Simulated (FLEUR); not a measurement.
# Magnetic state of HoS from several starts

Wanted: the moments of HoS and the energy of each order that was tried.

Calculated with FLEUR MaX-R8.1; PBE with U = 6 eV on Ho f; all-electron FLAPW, Dirac cores, scalar-relativistic bands.

This is a report of a sequence of runs, with most program output left out.

**1. The starting structure**

The structure is cubic, space group Fm-3m (No. 225). The conventional cell has a = 5.465 Å, b = 5.465 Å, c = 5.465 Å, α = 90.00°, β = 90.00°, γ = 90.00°. Ho has 6 S at 2.73 Å nearest. S has 6 Ho at 2.73 Å nearest. Farther neighbours and most contacts between anions are not listed.

**2. Run 1 (ferro +)**

The parallel start comes first: it shows whether parallel moments hold. A Hubbard U acts on the open shell, since semilocal functionals spread its electrons too much.

The file n_mmp_mat seeds the f occupations with whole cubic orbitals by Hund's first rule, so that the U acts from the first pass. inpgen writes inp.xml from crystal.txt; cutoffs, mixing, functional, smearing and local orbitals are then set in the file. The k list default-1 (kpts.xml, not shown) is a Γ-centred 8×8×8 mesh; where the ranks do not divide the number of points, some are split in two of half the weight.

inp.xml reads:

```
<?xml version="1.0" encoding="UTF-8" standalone="no"?>
<fleurInput fleurInputVersion="0.39">
   <comment>
      HoS
   </comment>
   <calculationSetup>
      <cutoffs Kmax="3.77" Gmax="11.3" GmaxXC="11.3" numbands="0"/>
      <scfLoop itmax="130" minDistance="0.0001" maxIterBroyd="15" imix="Anderson" alpha="0.05" precondParam="0.0" spinf="2.0" sdNocoIR="T"/>
      <coreElectrons ctail="T" frcor="F" kcrel="0" coretail_lmax="0"/>
      <xcFunctional name="pbe" relativisticCorrections="F"/>
      <magnetism jspins="2"/>
      <soc l_soc="F" theta="0.0" phi="0.0" spav="F"/>
      <expertModes spex="0" secvar="F"/>
      <geometryOptimization l_f="F" forcealpha="1.0" forcemix="BFGS" epsdisp="0.00001" epsforce="0.00001"/>
      <ldaU l_linMix="F" mixParam="0.05" spinf="1.0"/>
   </calculationSetup>
   <cell>
      <bzIntegration valenceElectrons="27.0" mode="hist" fermiSmearingEnergy="0.00293995">
         <kPointListSelection listName="default-1"/>
         <xi:include xmlns:xi="http://www.w3.org/2001/XInclude" href="kpts.xml"> </xi:include>
      </bzIntegration>
      <xi:include xmlns:xi="http://www.w3.org/2001/XInclude" href="sym.xml"> </xi:include>
      <bulkLattice scale="1.0">
         <bravaisMatrix>
            <row-1>    0.0000000000000000     5.1636766354694998     5.1636766354694998</row-1>
            <row-2>    5.1636766354694998     0.0000000000000000     5.1636766354694998</row-2>
            <row-3>    5.1636766354694998     5.1636766354694998     0.0000000000000000</row-3>
         </bravaisMatrix>
      </bulkLattice>
   </cell>
   <atomSpecies>
      <species name="Holmium (H4.000" element="Ho" atomicNumber="67">
         <mtSphere radius="2.8" gridPoints="925" logIncrement="0.014"/>
         <atomicCutoffs lmax="10" lnonsphr="8"/>
         <electronConfig flipSpins="F">
            <coreConfig>(1s1/2) (2s1/2) (2p1/2) (2p3/2) (3s1/2) (3p1/2) (3p3/2) (4s1/2) (3d3/2) (3d5/2) (4p1/2) (4p3/2) (4d3/2) (4d5/2)</coreConfig>
            <valenceConfig>(5s1/2) (5p1/2) (5p3/2) (6s1/2) (4f5/2) (4f7/2)</valenceConfig>
            <stateOccupation state="(4f5/2)" spinUp="3.0" spinDown="1.7142857142857"/>
            <stateOccupation state="(4f7/2)" spinUp="4.0" spinDown="2.2857142857143"/>
         </electronConfig>
         <energyParameters s="6" p="6" d="5" f="4"/>
         <ldaU l="3" U="6.0" J="0.0" l_amf="F"/>
         <lo type="SCLO" l="0" n="5" eDeriv="0"/>
         <lo type="SCLO" l="1" n="5" eDeriv="0"/>
      </species>
      <species name="Sulfur (S)" element="S" atomicNumber="16">
         <mtSphere radius="1.99" gridPoints="659" logIncrement="0.018"/>
         <atomicCutoffs lmax="8" lnonsphr="6"/>
         <electronConfig flipSpins="F">
            <coreConfig>(1s1/2) (2s1/2) (2p1/2) (2p3/2)</coreConfig>
            <valenceConfig>(3s1/2) (3p1/2) (3p3/2)</valenceConfig>
            <stateOccupation state="(3p1/2)" spinUp="0.666667" spinDown="0.666667"/>
            <stateOccupation state="(3p3/2)" spinUp="1.333333" spinDown="1.333333"/>
         </electronConfig>
         <energyParameters s="3" p="3" d="3" f="4"/>
      </species>
   </atomSpecies>
   <atomGroups>
      <atomGroup species="Holmium (H4.000">
         <relPos label="                   1">.0000000000 .0000000000 .0000000000</relPos>
         <force calculate="T" relaxXYZ="TTT"/>
      </atomGroup>
      <atomGroup species="Sulfur (S)">
         <relPos label="                   2">1.000/2.000 1.000/2.000 1.000/2.000</relPos>
         <force calculate="T" relaxXYZ="TTT"/>
      </atomGroup>
   </atomGroups>
   <output dos="F" band="F" slice="F">
      <bandDOS minEnergy="-.5*Htr" maxEnergy="0.5*Htr" sigma="0.015" storeEVData="T"/>
      <plotting iplot="0" polar="F">
         <plot TwoD="T" vec1="  1.0  0.0  0.0" vec2="  0.0  1.0  0.0" vec3="  0.0  0.0  1.0" zero="  0.0  0.0  0.0" file="plot"/>
      </plotting>
      <moessbauerParams electricFieldGradient="F" isomerShift="F" coreHyperfine="F" valenceHyperfine="F"/>
   </output>
</fleurInput>
```

crystal.txt reads:

```
HoS
&input film=F cartesian=F /
0.00000000000  2.73250000000  2.73250000000
2.73250000000  0.00000000000  2.73250000000
2.73250000000  2.73250000000  0.00000000000
1.8897261246
1.0 1.0 1.0

2
67 0.00000000000  0.00000000000  0.00000000000 : 4.000
16 0.50000000000  0.50000000000  0.50000000000

&kpt div1=8 div2=8 div3=8 gamma=T /
```

On the command line:

```console
> OMP_NUM_THREADS=1 inpgen -f crystal.txt > inpgen.log  # inp.xml is then edited as shown
> OMP_NUM_THREADS=1 mpirun -n 4 fleur_MPI > fleur.log
```

Run time: 17 s. Hardware: 4 MPI ranks of Arm Neoverse V2, shared host; peak memory 0.23 GiB.

Numbers from this step:

| Quantity | Value |
| --- | --- |
| free energy | -354506.8447 eV |
| program's band gap on this mesh (in a metal only a level spacing) | 0.04462 eV |
| magnetization | 3.914 μB |
| final state | ferromagnetic |
| largest moment | 3.932 μB |

After 24 cycles the largest moment stands at 3.93 μB.

**3. Order 2, typed as antiferro q=(0,1/2,1/2) +-**

Another pattern of signs weighs the neighbour shells otherwise.

This order needs a doubled cell of 4 atoms. The mesh is halved along the doubled vector, so that both cells sample the same points. The k list default-1 (kpts.xml, not shown) is a Γ-centred 8×4×8 mesh.

Changes to inp.xml since step 2:

```diff
@@ -17,3 +17,3 @@
    <cell>
-      <bzIntegration valenceElectrons="27.0" mode="hist" fermiSmearingEnergy="0.00293995">
+      <bzIntegration valenceElectrons="54.0" mode="hist" fermiSmearingEnergy="0.00293995">
          <kPointListSelection listName="default-1"/>
@@ -25,4 +25,4 @@
             <row-1>    0.0000000000000000     5.1636766354694998     5.1636766354694998</row-1>
-            <row-2>    5.1636766354694998     0.0000000000000000     5.1636766354694998</row-2>
-            <row-3>    5.1636766354694998     5.1636766354694998     0.0000000000000000</row-3>
+            <row-2>   10.3273532709389997     0.0000000000000000    10.3273532709389997</row-2>
+            <row-3>   10.3273532709389997     5.1636766354694998     5.1636766354694998</row-3>
          </bravaisMatrix>
@@ -39,2 +39,16 @@
             <stateOccupation state="(4f7/2)" spinUp="4.0" spinDown="2.2857142857143"/>
+         </electronConfig>
+         <energyParameters s="6" p="6" d="5" f="4"/>
+         <ldaU l="3" U="6.0" J="0.0" l_amf="F"/>
+         <lo type="SCLO" l="0" n="5" eDeriv="0"/>
+         <lo type="SCLO" l="1" n="5" eDeriv="0"/>
+      </species>
+      <species name="Holmium (H-4.000" element="Ho" atomicNumber="67">
+         <mtSphere radius="2.8" gridPoints="925" logIncrement="0.014"/>
+         <atomicCutoffs lmax="10" lnonsphr="8"/>
+         <electronConfig flipSpins="F">
+            <coreConfig>(1s1/2) (2s1/2) (2p1/2) (2p3/2) (3s1/2) (3p1/2) (3p3/2) (4s1/2) (3d3/2) (3d5/2) (4p1/2) (4p3/2) (4d3/2) (4d5/2)</coreConfig>
+            <valenceConfig>(5s1/2) (5p1/2) (5p3/2) (6s1/2) (4f5/2) (4f7/2)</valenceConfig>
+            <stateOccupation state="(4f5/2)" spinUp="1.7142857142857" spinDown="3.0"/>
+            <stateOccupation state="(4f7/2)" spinUp="2.2857142857143" spinDown="4.0"/>
          </electronConfig>
@@ -62,4 +76,12 @@
       </atomGroup>
+      <atomGroup species="Holmium (H-4.000">
+         <relPos label="                   2">.0000000000 1.000/2.000 .0000000000</relPos>
+         <force calculate="T" relaxXYZ="TTT"/>
+      </atomGroup>
       <atomGroup species="Sulfur (S)">
-         <relPos label="                   2">1.000/2.000 1.000/2.000 1.000/2.000</relPos>
+         <relPos label="                   3">1.000/2.000 .0000000000 1.000/2.000</relPos>
+         <force calculate="T" relaxXYZ="TTT"/>
+      </atomGroup>
+      <atomGroup species="Sulfur (S)">
+         <relPos label="                   4">1.000/2.000 1.000/2.000 1.000/2.000</relPos>
          <force calculate="T" relaxXYZ="TTT"/>
```

crystal.txt reads:

```
HoS
&input film=F cartesian=F /
0.00000000000  2.73250000000  2.73250000000
5.46500000000  0.00000000000  5.46500000000
5.46500000000  2.73250000000  2.73250000000
1.8897261246
1.0 1.0 1.0

4
67 0.00000000000  0.00000000000  0.00000000000 : 4.000
67 0.00000000000  0.50000000000  0.00000000000 : -4.000
16 0.50000000000  0.00000000000  0.50000000000
16 0.50000000000  0.50000000000  0.50000000000

&kpt div1=8 div2=4 div3=8 gamma=T /
```

It took 4.8 min on 4 MPI ranks; peak memory 0.48 GiB.

Spin moment in the muffin-tin sphere by atom:

```csv
atom,spin moment in the muffin-tin sphere (μB)
Ho1,3.96
Ho2,-3.96
S3,0.00
S4,0.00
```

Numbers from this step:

```yaml
free_energy: -709013.6943 eV
program_s_band_gap_on_this_mesh_in_a_metal_only_a_level_spacing: 0.006150 eV
magnetization: 0 μB
final_state: antiferromagnetic
```

It lies 2.40 meV a seeded atom under the first start, and its largest moment is 3.96 μB against 3.93 μB.

**4. Order 3, typed as antiferro q=(0,0,1/2) +-**

The cell is doubled to 4 atoms to hold this order. The mesh is halved along the doubled vector, so that both cells sample the same points. The k list default-1 (kpts.xml, not shown) is a Γ-centred 8×8×4 mesh.

Changes to inp.xml since step 3:

```diff
@@ -25,4 +25,4 @@
             <row-1>    0.0000000000000000     5.1636766354694998     5.1636766354694998</row-1>
-            <row-2>   10.3273532709389997     0.0000000000000000    10.3273532709389997</row-2>
-            <row-3>   10.3273532709389997     5.1636766354694998     5.1636766354694998</row-3>
+            <row-2>    5.1636766354694998     0.0000000000000000     5.1636766354694998</row-2>
+            <row-3>   10.3273532709389997    10.3273532709389997     0.0000000000000000</row-3>
          </bravaisMatrix>
@@ -77,3 +77,3 @@
       <atomGroup species="Holmium (H-4.000">
-         <relPos label="                   2">.0000000000 1.000/2.000 .0000000000</relPos>
+         <relPos label="                   2">.0000000000 .0000000000 1.000/2.000</relPos>
          <force calculate="T" relaxXYZ="TTT"/>
@@ -81,7 +81,4 @@
       <atomGroup species="Sulfur (S)">
-         <relPos label="                   3">1.000/2.000 .0000000000 1.000/2.000</relPos>
-         <force calculate="T" relaxXYZ="TTT"/>
-      </atomGroup>
-      <atomGroup species="Sulfur (S)">
-         <relPos label="                   4">1.000/2.000 1.000/2.000 1.000/2.000</relPos>
+         <relPos label="                   3">1.000/2.000 1.000/2.000 1.000/4.000</relPos>
+         <relPos label="                   4">1.000/2.000 1.000/2.000 -1.000/4.000</relPos>
          <force calculate="T" relaxXYZ="TTT"/>
```

crystal.txt reads:

```
HoS
&input film=F cartesian=F /
0.00000000000  2.73250000000  2.73250000000
2.73250000000  0.00000000000  2.73250000000
5.46500000000  5.46500000000  0.00000000000
1.8897261246
1.0 1.0 1.0

4
67 0.00000000000  0.00000000000  0.00000000000 : 4.000
67 0.00000000000  0.00000000000  0.50000000000 : -4.000
16 0.50000000000  0.50000000000  0.25000000000
16 0.50000000000  0.50000000000  0.75000000000

&kpt div1=8 div2=8 div3=4 gamma=T /
```

Wall time 4.3 min (4 MPI ranks); peak memory 0.46 GiB; 17 min of CPU time.

Spin moment in the muffin-tin sphere by atom:

```csv
atom,spin moment in the muffin-tin sphere (μB)
Ho1,3.99
Ho2,-3.99
S3,0.00
S4,0.00
```

This step gave:

* free energy: -709013.7041 eV
* program's band gap on this mesh (in a metal only a level spacing): 7.61e-4 eV
* magnetization: 0 μB
* final state: antiferromagnetic

It lies 7.30 meV a seeded atom under the first start, and its largest moment is 3.99 μB against 3.93 μB.

**5. The states side by side**

Free energies are divided by the number of seeded atoms, so that cells of unlike size compare. Wavevectors q in the names are fractions of the primitive cell's reciprocal vectors.

Orders:

```csv
start,final state,typed order kept,energy over the lowest (meV a seeded atom),largest sphere moment (μB),net moment (μB a primitive cell),mesh matched,CPU time (s)
ferro +,ferromagnetic,yes,7.299,3.932,3.914,yes,69.06
"antiferro q=(0,1/2,1/2) +-",antiferromagnetic,yes,4.896,3.963,0,yes,1145
"antiferro q=(0,0,1/2) +-",antiferromagnetic,yes,0,3.994,0,yes,1033
```

**6. Spin–orbit coupling, moments along [001]**

Spin–orbit coupling ties the spins to the lattice and lets orbital moments form.

A new self-consistent run of the start antiferro q=(0,0,1/2) +-, with the moments along z. Here n_mmp_mat seeds f states of whole m by Hund's three rules.

Changes to inp.xml since step 2:

```diff
@@ -6,3 +6,3 @@
    <calculationSetup>
-      <cutoffs Kmax="3.77" Gmax="11.3" GmaxXC="11.3" numbands="0"/>
+      <cutoffs Kmax="3.77" Gmax="11.3" GmaxXC="11.3" numbands="134"/>
       <scfLoop itmax="130" minDistance="0.0001" maxIterBroyd="15" imix="Anderson" alpha="0.05" precondParam="0.0" spinf="2.0" sdNocoIR="T"/>
@@ -11,3 +11,3 @@
       <magnetism jspins="2"/>
-      <soc l_soc="F" theta="0.0" phi="0.0" spav="F"/>
+      <soc l_soc="T" theta="0.0" phi="0.0" spav="F"/>
       <expertModes spex="0" secvar="F"/>
@@ -17,3 +17,3 @@
    <cell>
-      <bzIntegration valenceElectrons="27.0" mode="hist" fermiSmearingEnergy="0.00293995">
+      <bzIntegration valenceElectrons="54.0" mode="hist" fermiSmearingEnergy="0.00293995">
          <kPointListSelection listName="default-1"/>
@@ -26,3 +26,3 @@
             <row-2>    5.1636766354694998     0.0000000000000000     5.1636766354694998</row-2>
-            <row-3>    5.1636766354694998     5.1636766354694998     0.0000000000000000</row-3>
+            <row-3>   10.3273532709389997    10.3273532709389997     0.0000000000000000</row-3>
          </bravaisMatrix>
@@ -39,2 +39,16 @@
             <stateOccupation state="(4f7/2)" spinUp="4.0" spinDown="2.2857142857143"/>
+         </electronConfig>
+         <energyParameters s="6" p="6" d="5" f="4"/>
+         <ldaU l="3" U="6.0" J="0.0" l_amf="F"/>
+         <lo type="SCLO" l="0" n="5" eDeriv="0"/>
+         <lo type="SCLO" l="1" n="5" eDeriv="0"/>
+      </species>
+      <species name="Holmium (H-4.000" element="Ho" atomicNumber="67">
+         <mtSphere radius="2.8" gridPoints="925" logIncrement="0.014"/>
+         <atomicCutoffs lmax="10" lnonsphr="8"/>
+         <electronConfig flipSpins="F">
+            <coreConfig>(1s1/2) (2s1/2) (2p1/2) (2p3/2) (3s1/2) (3p1/2) (3p3/2) (4s1/2) (3d3/2) (3d5/2) (4p1/2) (4p3/2) (4d3/2) (4d5/2)</coreConfig>
+            <valenceConfig>(5s1/2) (5p1/2) (5p3/2) (6s1/2) (4f5/2) (4f7/2)</valenceConfig>
+            <stateOccupation state="(4f5/2)" spinUp="1.7142857142857" spinDown="3.0"/>
+            <stateOccupation state="(4f7/2)" spinUp="2.2857142857143" spinDown="4.0"/>
          </electronConfig>
@@ -62,4 +76,9 @@
       </atomGroup>
+      <atomGroup species="Holmium (H-4.000">
+         <relPos label="                   2">.0000000000 .0000000000 1.000/2.000</relPos>
+         <force calculate="T" relaxXYZ="TTT"/>
+      </atomGroup>
       <atomGroup species="Sulfur (S)">
-         <relPos label="                   2">1.000/2.000 1.000/2.000 1.000/2.000</relPos>
+         <relPos label="                   3">1.000/2.000 1.000/2.000 1.000/4.000</relPos>
+         <relPos label="                   4">1.000/2.000 1.000/2.000 -1.000/4.000</relPos>
          <force calculate="T" relaxXYZ="TTT"/>
```

crystal.txt reads:

```
HoS
&input film=F cartesian=F /
0.00000000000  2.73250000000  2.73250000000
2.73250000000  0.00000000000  2.73250000000
5.46500000000  5.46500000000  0.00000000000
1.8897261246
1.0 1.0 1.0

4
67 0.00000000000  0.00000000000  0.00000000000 : 4.000
67 0.00000000000  0.00000000000  0.50000000000 : -4.000
16 0.50000000000  0.50000000000  0.25000000000
16 0.50000000000  0.50000000000  0.75000000000

&soc 0.0000000 0.0000000 /
&kpt div1=8 div2=8 div3=4 gamma=T /
```

The job ended after 19 min (4 MPI ranks; peak memory 1.1 GiB).

The run was cut off at its time limit.

After 38 cycles the density distance stands at 2.5 me/bohr³, above the threshold of 0.0001.

**7. What came out**

```
lowest state found       : antiferromagnetic (typed antiferro q=(0,0,1/2) +-)
largest site spin moment : 3.99 μB
next finished state      : antiferromagnetic, 4.90 meV a seeded atom higher
```

In words: The lowest state found is antiferromagnetic, reached from the start antiferro q=(0,0,1/2) +-, with moments up to 3.99 μB. The next finished state costs 4.9 meV a seeded atom. The self-consistent run with spin–orbit coupling gave no result. This is the lowest of 3 finished starts, no proof of the ground state. Open f shells have many stationary orbital fillings, so the state need not be the lowest, and spin-only moments miss the orbital part.

[Logs and program files are shortened in this print: banners, set-up blocks, solver, clock and traceback lines can be left out without a mark of their own.]

[Logs are printed without paths, hosts, clocks, repeated set-up lines and the standing remarks that a program may print on its own settings, such as how far it seeks lower states.]

[Hosts, paths, dates, database ids (printed as entryN), source tags and the programs' standing remarks are cut or masked in the printed files.]

[Where a cell is said to come from a database of computed structures, the database is the Materials Project.]
